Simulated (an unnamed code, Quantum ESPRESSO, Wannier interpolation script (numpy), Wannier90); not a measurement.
# Spin Hall response of MgAu

How well does MgAu turn a charge current into a spin current?

Method: PBE, plane waves, spinors with spin–orbit coupling; Wannier interpolation on the unnamed code's states.

The database entry behind the starting cell differs from later determinations by our own check (0.1 to 0.3 % short, probably kX units), so it need not match the best structure at ambient conditions.

### 1. The starting structure

The structure is cubic, space group Pm-3m (No. 221). The conventional cell has a = 3.259 Å, b = 3.259 Å, c = 3.259 Å, α = 90.00°, β = 90.00°, γ = 90.00°. Nearest to Mg lie 8 Au at 2.82 Å. Au has 8 Mg at 2.82 Å nearest. Farther neighbours are not listed.

The cell is taken from the Crystallography Open Database. 

### 2. SCF on spinors

A spin Hall current needs spin–orbit coupling here, so the states are spinors from the start. The run fixes the density and the energy scale for the windows of the Wannier step. A path through the zone is solved too, as a test for the model.

Contents of input.yaml:

```yaml
crystal:
  lattice:
    - [3.259, 0.0, 0.0]
    - [0.0, 3.259, 0.0]
    - [0.0, 0.0, 3.259]
  atoms:
    - { symbol: Mg, position: [0.5, 0.5, 0.5] }
    - { symbol: Au, position: [0.0, 0.0, 0.0] }
kpoints:
  mp_grid: { grid: [7, 7, 7] }
  band_path:
    path:
      - [0.0, 0.0, 0.0]
      - [0.0, 0.5, 0.0]
      - [0.5, 0.5, 0.0]
      - [0.0, 0.0, 0.0]
      - [0.5, 0.5, 0.5]
      - [0.0, 0.5, 0.0]
    npoints: 15
scf:
  occupations: { method: fermi_dirac, width: 0.05 }
  n_extra_bands: 15
  max_iter: 120
hamiltonian:
  xc: pbe
  pseudopotentials: { kind: nc_fr }
magnetization:
  noncollinear: true
  spin_orbit: true
basis:
  ecutwfc: 910.0
output:
  write_bands: true
  eigenvalues: true
checkpoint:
  write: ck
```

Command:

```
$ dft run input.yaml --threads 2 --pin off --max-ram 6144MiB --backend cpu --events-out ev --progress --plain --runs-dir out
```

Numbers of over 12 decimals in the logs are rounded to 6 here.

The program printed:

```text
Warning: basis.ecutwfc = 910 eV is below the records' recommended 1142.878222 eV, and the density's cutoff is lower with it unless basis.ecutrho_ratio is high enough to keep the records' density cutoff: compare with a run at a higher cutoff
scf.n_extra_bands = 15 over 29 filled bands (N_el = 29.0): the run solves 44 bands
Engine: dft, aarch64-unknown-linux-gnu
Pseudopotentials: kind: nc_fr
Pseudopotential: Mg, nc_fr, valence charge 10, recommended cutoff 1142.878222 eV (normal), Mg.nc_fr.paw (PseudoDojo's, or run here from an input of PseudoDojo's: the run reads no file of this project's for it)
Pseudopotential: Au, nc_fr, valence charge 19, recommended cutoff 1034.032677 eV (normal), Au.nc_fr.paw (PseudoDojo's, or run here from an input of PseudoDojo's: the run reads no file of this project's for it)
Functional definition: PBE
  parameter kappa = 0.804
  parameter beta = 0.066725
  exchange = pbe_x(kappa = kappa, mu = beta*pi^2/3)
  correlation = pbe_c(beta = beta)
non-collinear run that drives no moment, with spin-orbit: no starting moment large enough to seed its density (crystal.atoms[].spin), no starting occupations that ask for one, no magnetisation constraint and no magnetic field, so the semilocal B_xc is pinned to zero
Crystal: 2 atoms, lattice volume = 34.614 Å³
Basis set: ecut = 910 eV, 2109 PW (Γ)
Bands: 44, of which v1, the nominal top of the filled ones, is band 29 counted from 1 (28 counted from 0)
Symmetry: 48 space group operations + 48 with time reversal
Magnetic group: BNS 221.93 (UNI 1595), of the structure as read, at distance tolerance 3.3e-5 Å
k-points: 20 of 343
Projection manifold: j_resolved (fully-relativistic pseudo-atomic orbitals)
Non-local potential: Mg, projectors of the file, l = 0: 2, l = 1: 4
Non-local potential: Au, projectors of the file, l = 0: 2, l = 1: 4, l = 2: 4, l = 3: 2
Initial density: superposition of atomic densities (chi_scale 0.1, normalization cell, long waves kept (reshape's long-wave potential 0.00 eV rms))
Initial wavefunctions: pseudopotential atomic-orbital guess
Functional: x = pbe(κ = 0.804, μ = 0.219515), c = pbe(β = 0.066725)
SCF iter   1: F=—  HF=-5639.990863 eV  |F-HF|=—  |Δ(HF+E_count)|=         —  Δρ=1.72e-1  dr2=1.32e1  dr2_m=0.00e0 (ungated)  ethr=3.10e-3  |M|=0.00e0 ∫|m|=0.00e0 μB  |m|>n=0.0e0 m-floor=0.0e0 τ_xc=0.0e0  β_m=0.30  ⟨swp⟩=9.5  Hψ=2644  notcnv=0  defer=50
preconditioner: auto → none  [insulator: Δε(μ)=0.545 eV  Ē_g=12.056 eV  σ=0.050 eV  W_gap=0.62  n_scr=6 (ndim 8)  ℏωp=22.8 eV  f_vac=0.000  D(μ)=0.76/eV (n_scr^D=6)  ε∞_Penn≈4.6]
SCF iter   2: F=—  HF=-5636.644098 eV  |F-HF|=—  |Δ(HF+E_count)|=    3.35e0  Δρ=4.09e-2  dr2=2.36e-1  dr2_m=0.00e0 (ungated)  ethr=3.10e-3  |M|=0.00e0 ∫|m|=0.00e0 μB  |m|>n=0.0e0 m-floor=0.0e0 τ_xc=0.0e0  β_m=0.30  ⟨swp⟩=4.2  Hψ=1046  notcnv=0  defer=158
SCF iter   3: F=—  HF=-5636.566398 eV  |F-HF|=—  |Δ(HF+E_count)|=   7.77e-2  Δρ=2.44e-2  dr2=7.82e-2  dr2_m=0.00e0 (ungated)  ethr=8.14e-4  |M|=0.00e0 ∫|m|=0.00e0 μB  |m|>n=0.0e0 m-floor=0.0e0 τ_xc=0.0e0  β_m=0.50  ⟨swp⟩=2.5  Hψ=706  notcnv=0  defer=162
SCF iter   4: F=—  HF=-5636.536876 eV  |F-HF|=—  |Δ(HF+E_count)|=   2.95e-2  Δρ=5.00e-3  dr2=2.71e-3  dr2_m=0.00e0 (ungated)  ethr=2.70e-4  |M|=0.00e0 ∫|m|=0.00e0 μB  |m|>n=0.0e0 m-floor=0.0e0 τ_xc=0.0e0  β_m=0.71  ⟨swp⟩=3.0  Hψ=819  notcnv=0  defer=162
SCF iter   5: F=—  HF=-5636.537196 eV  |F-HF|=—  |Δ(HF+E_count)|=   3.19e-4  Δρ=1.10e-3  dr2=3.97e-4  dr2_m=0.00e0 (ungated)  ethr=9.35e-6  |M|=0.00e0 ∫|m|=0.00e0 μB  |m|>n=0.0e0 m-floor=0.0e0 τ_xc=0.0e0  β_m=0.65  ⟨swp⟩=2.0  Hψ=573  notcnv=0  defer=162
SCF iter   6: F=—  HF=-5636.537092 eV  |F-HF|=—  |Δ(HF+E_count)|=   1.03e-4  Δρ=2.56e-4  dr2=2.39e-5  dr2_m=0.00e0 (ungated)  ethr=1.37e-6  |M|=0.00e0 ∫|m|=0.00e0 μB  |m|>n=0.0e0 m-floor=0.0e0 τ_xc=0.0e0  β_m=0.75  ⟨swp⟩=2.1  Hψ=540  notcnv=0  defer=162
SCF iter   7: F=—  HF=-5636.537212 eV  |F-HF|=—  |Δ(HF+E_count)|=   1.20e-4  Δρ=2.05e-5  dr2=1.56e-7  dr2_m=0.00e0 (ungated)  ethr=8.23e-8  |M|=0.00e0 ∫|m|=0.00e0 μB  |m|>n=0.0e0 m-floor=0.0e0 τ_xc=0.0e0  β_m=0.86  ⟨swp⟩=2.2  Hψ=570  notcnv=0  defer=162
SCF iter   8: F=-5636.537212 eV  HF=-5636.537212 eV  |F-HF|=4.07e-10  |Δ(HF+E_count)|=   2.92e-9  Δρ=2.60e-6  dr2=6.73e-10  dr2_m=0.00e0 (ungated)  ethr=3.45e-10  |M|=0.00e0 ∫|m|=0.00e0 μB  |m|>n=0.0e0 m-floor=0.0e0 τ_xc=0.0e0  ⟨swp⟩=15.2  Hψ=2606  notcnv=0
SCF 1 converged in 8 iterations: F = -5636.537212 eV  dr2 = 6.73e-10
NSCF: frozen V_eff on 76 k-points
SCF converged after 8 iterations
Magnetization: |M| = 0.0000 μB,  M = (+0.0000, +0.0000, +0.0000) μB
Absolute magnetization: 0.0000 μB (∫|m|)
  site 0: m = (+0.0000, +0.0000, +0.0000) μB, |m| = 0.0000 μB  (R = 1.16 Å)
  site 1: m = (+0.0000, +0.0000, +0.0000) μB, |m| = 0.0000 μB  (R = 1.16 Å)
Free energy (F): -5636.537212 eV
Harris-Foulkes:  -5636.537212 eV  (|F-HF|=4.07e-10)
Internal energy: -5636.532434 eV  (E = F + TS)
E sigma→0 (E₀):  -5636.534823 eV
Entropy (-TS):   -0.004778 eV (-2.389 meV/atom)
Fermi energy:    14.437035 eV
--- Per-component energies (eV) ---
  E_band       = -614.820867
  E_kinetic    = 2081.642916
  E_local      = -4161.738020  (includes V_loc(G=0)·N_el)
  E_nonlocal   = -428.881638
  E_hartree    = 1341.489736
  E_xc         = -906.182976
  E_vxc        = -788.823064  (∫ρ·V_xc dr)
  E_ewald      = -3562.862453
  E_smearing   = -0.004778  (= −TS)
  E_closure    = -0.000000  (closes the sum)
  Σ components = -5636.537212   (vs F -5636.537212, Δ=0.00e0)
--- Band table (eV; the first three rows and the last of 20) ---
  k-point 0: bands = [... 25 lower, 10.2646, 10.9797, 10.9797, 18.9796, 18.9796, 20.1257, 20.1257, 20.1257, ... 11 higher]
  k-point 1: bands = [... 25 lower, 10.2363, 10.8863, 10.8863, 17.5476, 17.5476, 19.8517, 19.8517, 20.5737, ... 11 higher]
  k-point 2: bands = [... 25 lower, 10.1218, 10.7629, 10.7629, 14.6946, 14.6946, 20.8869, 20.8869, 21.7311, ... 11 higher]
  k-point 19: bands = [... 25 lower, 11.0701, 14.0754, 14.0754, 16.0352, 16.0352, 16.8502, 16.8502, 18.1680, ... 11 higher]
```

Run time: 21 s. Hardware: 2 threads of Arm Neoverse V2, shared host; peak memory 0.56 GiB.

The column dr2 measures how far the density is from self-consistency, as an energy; F and HF (Harris–Foulkes) agree once it is small.

Numbers from this step:

| Item | Value |
| --- | --- |
| Fermi energy | 14.44 eV |

The run, held to time reversal, converged; its Fermi energy lies at 14.44 eV on this program's zero.

The cutoff lies under the one recommended for these potentials, to save time; total energies need not be converged at it.

### 3. The Wannier set

The dense sums are done on a tight-binding model made from this coarse mesh. The frozen window covers the Fermi energy, where the model has to be best; the outer window reaches high to give the trial orbitals states to project on.

Trial orbitals: Mg 3s, Mg 3p, Au 6s, Au 6p and Au 5d (26 spinor functions). The windows are counted from the Fermi energy of the run before: outer to 37.2 eV above it, frozen to 3.0 eV.

input.yaml, the sections that differ from step 2:

```yaml
kpoints:
  mp_grid: { grid: [7, 7, 7] }
checkpoint:
  read: ck
  post_process_only: true
output:
  wannier:
    kmesh: [4, 4, 4]
    projections:
      - { species: Mg, l: s, shell: 3 }
      - { species: Mg, l: p, shell: 3 }
      - { species: Au, l: s, shell: 6 }
      - { species: Au, l: p, shell: 6 }
      - { species: Au, l: d, shell: 5 }
    seedname: w
    disentanglement: { window: [5.09, 51.62], frozen_window: [5.09, 17.44] }
# crystal, scf, hamiltonian, magnetization, basis: as in step 2
```

The program printed:

```text
[...]
Mg: the file doesn't list 3p, so it is added from the neutral free atom
Au: the file doesn't list 6p, so it is added from the neutral free atom
[...]
Crystal: 2 atoms, lattice volume = 34.614 Å³
Basis set: ecut = 910 eV, 2109 PW (Γ)
Bands: 44, of which v1, the nominal top of the filled ones, is band 29 counted from 1 (28 counted from 0)
Symmetry: 48 space group operations + 48 with time reversal
[...]
k-points: 20 of 343
Projection manifold: j_resolved (fully-relativistic pseudo-atomic orbitals)
[...]
Stability of the state it starts from, as read at its close in the noncollinear treatment: not read negative (Ritz values of 1 − χ₀K, real part plus size of imaginary part, from 0.93 to 1.0, by its mixing steps under the symmetry group of the SCF that read it)
[...]
NSCF: frozen V_eff on 20 k-points
SCF 1: post-processed at a frozen density
[...]
WARN: eigensolver did not converge (k=0): 2 band(s) unlocked after 20 sweeps at ethr=2.93e-12 eV (storage-precision floor; scheduled 1.00e-12 eV) (lowest unlocked band 40, counted from 0; max residual 1.45e-2 eV among the unlocked bands, 1.45e-2 eV over every band; other slots of this pass that fall short are told together in one closing line; warning suppressed until the next SCF loop or pass starts)
WARN: eigensolver did not converge in 8 slots of this pass, the one above among them; of largest residual over every band (k=11): 2 band(s) unlocked (lowest unlocked band 42, counted from 0; max residual 2.25e-1 eV among the unlocked bands, 2.25e-1 eV over every band); of lowest unlocked band (k=0): band 40
the Wannier pass solved 12 of the 64 points of its mesh, and has the states at the others by symmetry: states obtained by the crystal's operations at points that were solved too leave a residual of 6.15e-13 eV (read by the count's bands and the next), within 5.56e-6 eV
[...]
post-processed at a frozen density (a non-self-consistent diagonalisation pass)
Frozen density: held to its close (this run's Kohn–Sham map moves it by 0.989 times the closing residual that it is held to, a close tighter than 2.5e-8 e/Å³ being held as that figure; up to 4 times is held)
Magnetization: |M| = 0.0000 μB,  M = (+0.0000, +0.0000, +0.0000) μB
Absolute magnetization: 0.0000 μB (∫|m|)
  site 0: m = (+0.0000, +0.0000, +0.0000) μB, |m| = 0.0000 μB  (R = 1.16 Å)
  site 1: m = (+0.0000, +0.0000, +0.0000) μB, |m| = 0.0000 μB  (R = 1.16 Å)
Free energy (F): -5636.537212 eV
[...]
Internal energy: -5636.532434 eV  (E = F + TS)
E sigma→0 (E₀):  -5636.534823 eV
Entropy (-TS):   -0.004778 eV (-2.389 meV/atom)
Fermi energy:    14.437035 eV
[...]
--- Band table (eV; the first three rows and the last of 20) ---
  k-point 0: bands = [... 25 lower, 10.2646, 10.9797, 10.9797, 18.9796, 18.9796, 20.1257, 20.1257, 20.1257, ... 11 higher]
  k-point 1: bands = [... 25 lower, 10.2363, 10.8863, 10.8863, 17.5476, 17.5476, 19.8517, 19.8517, 20.5737, ... 11 higher]
  k-point 2: bands = [... 25 lower, 10.1218, 10.7629, 10.7629, 14.6946, 14.6946, 20.8869, 20.8869, 21.7311, ... 11 higher]
  k-point 19: bands = [... 25 lower, 11.0701, 14.0754, 14.0754, 16.0352, 16.0352, 16.8502, 16.8502, 18.1680, ... 11 higher]
```

The job ended after 41 s (2 threads; peak memory 0.73 GiB; 81 s of CPU time).

The run warns that some states missed the solver's threshold; the test on the path below shows whether that reached the model.

The run wrote the overlaps, projections and energies for the next step.

### 4. Interpolation on dense meshes

The spin Berry curvature peaks sharply where spin–orbit coupling splits states near the Fermi energy, so the sum is repeated on finer meshes, and a temperature smooths the occupation step.

A script picks the subspace from the projections, lowers the spread by a short descent, and takes spin and orbital operators from the orthonormalised projections. Pairs of states closer than 0.02 eV are damped in the spin and orbital sums (the key broadening serves the optics alone). Meshes are rounded to multiples of the Wannier mesh, and the results are averaged over the point group, which imposes its zeros and equalities. The tops of the windows are set anew from the energies on the Wannier mesh. 

Contents of berry.in:

```
seed = w
model = projections
fermi_energy = 14.43704
temperature = 300
threads = 2
electrons = 13
meshes = 32 32 32  64 64 64  96 96 96
reduce_mesh = true
outer_window = 5.09 50.99
frozen_window = 5.09 17.44
subspace_iterations = 15
spread_steps = 150
start = atomic
broadening = 0.05
bands_file = bands.tsv
path = 0 0 0  0 0.5 0  0.5 0.5 0  0 0 0  0.5 0.5 0.5  0 0.5 0
check_window = 1.5
```

Command:

```
$ python berry.py berry.in
```

The program printed:

```text
Wannier interpolation of Berry-phase quantities

 bands 84, functions 26, k-points 64 (4 4 4), neighbours 6
 states in the outer window: 56 to 66; frozen: 12 to 18
 subspace: Omega_I = 22.0579 A^2 after 15 iterations; least singular value of the projections 9.30e-02; spread descent 43 steps; share on the trial orbitals 0.9828
 total spread 36.2160 A^2
   n      centre (A)                     spread (A^2)
   1    1.6295    1.6295    1.6295     1.5782
   2    1.6295    1.6295    1.6295     1.5782
   3    1.6295    1.6295    1.6295     1.6573
   4    1.6295    1.6295    1.6295     1.6573
   5    1.6295    1.6295    1.6295     1.6575
   6    1.6295    1.6295    1.6295     1.6575
[...]
sums are averaged over 96 operations of the point group (48 with time reversal)
 Fermi level of the model for 13 electrons at 300 K: 14.2684 eV (-169 meV from the typed one)

 bands on the path within 1.5 eV of the Fermi level: miss against the run's own, r.m.s. 127.3 meV, largest 348 meV (158 levels)
 model ready after 7 s

 anomalous Hall conductivity at the Fermi level (S/cm)
   mesh            T = 0: yz          zx          xy    |  T: yz          zx          xy       seconds   points summed
   32   32   32          0.0         0.0         0.0  |         0.0         0.0         0.0      17.6     32768
   64   64   64          0.0         0.0         0.0  |         0.0         0.0         0.0       5.6     10560
   96   96   96          0.0         0.0         0.0  |         0.0         0.0         0.0      15.8     29120
 mesh 32 32 32: spin Hall z:xy x:yz y:zx     364.4     364.4     364.4; orbital    -318.6    -318.6    -318.6; Nernst   0.000   0.000   0.000
 mesh 64 64 64: spin Hall z:xy x:yz y:zx     361.2     361.2     361.2; orbital    -319.9    -319.9    -319.9; Nernst   0.000   0.000   0.000
 mesh 96 96 96: spin Hall z:xy x:yz y:zx     362.0     362.0     362.0; orbital    -319.3    -319.3    -319.3; Nernst   0.000   0.000   0.000
 largest part removed by the averaging on the shifted mesh 32 32 32 (noise of model and mesh): ahc 0, shc 13, ohc 12

 at the Fermi level, T = 300 K: states below 13.000, density of states 0.564 /eV a cell
[...]
plasma energies xx yy zz (eV):    8.422    8.422    8.422
[...]
spin Hall conductivity ((hbar/e) S/cm); rows current, columns field
   x         0.0        0.0        0.0
             0.0        0.0      362.0
             0.0     -362.0        0.0
   y         0.0        0.0     -362.0
             0.0        0.0        0.0
           362.0        0.0        0.0
   z         0.0      362.0        0.0
          -362.0        0.0        0.0
             0.0        0.0        0.0
 orbital (atom-centred) Hall conductivity ((hbar/e) S/cm); rows current, columns field
   x         0.0        0.0        0.0
             0.0        0.0     -319.3
             0.0      319.3        0.0
   y         0.0        0.0      319.3
             0.0        0.0        0.0
          -319.3        0.0        0.0
   z         0.0     -319.3        0.0
           319.3        0.0        0.0
             0.0        0.0        0.0
[...]
done after 46 s
```

The job ended after 46 s (2 threads; peak memory 0.26 GiB).

The model misses the run's bands near the Fermi energy by more than 50 meV r.m.s. or 400 meV, so its sums are not taken as properties.

Read from the output:

```yaml
least_singular_value_of_the_projections: 0.09296
miss_along_the_path_near_the_fermi_energy_r_m_s: 0.1273 eV
miss_along_the_path_near_the_fermi_energy_largest: 0.3482 eV
```

(Continued in part 2 of 2.)

[Logs and program files are shortened in this print: banners, set-up blocks, solver, clock and traceback lines can be left out without a mark of their own.]

[Logs are printed without paths, hosts, clocks, repeated set-up lines and the standing remarks that a program may print on its own settings, such as how far it seeks lower states.]

[Hosts, paths, dates, database ids (printed as entryN), source tags and the programs' standing remarks are cut or masked in the printed files.]

[Where a cell is said to come from a database of computed structures, the database is the Materials Project.]

[Lattice constants of own cells that a recipe calls measured were typed without a cited source.]

[This study's Quantum ESPRESSO runs used version 7.5.]
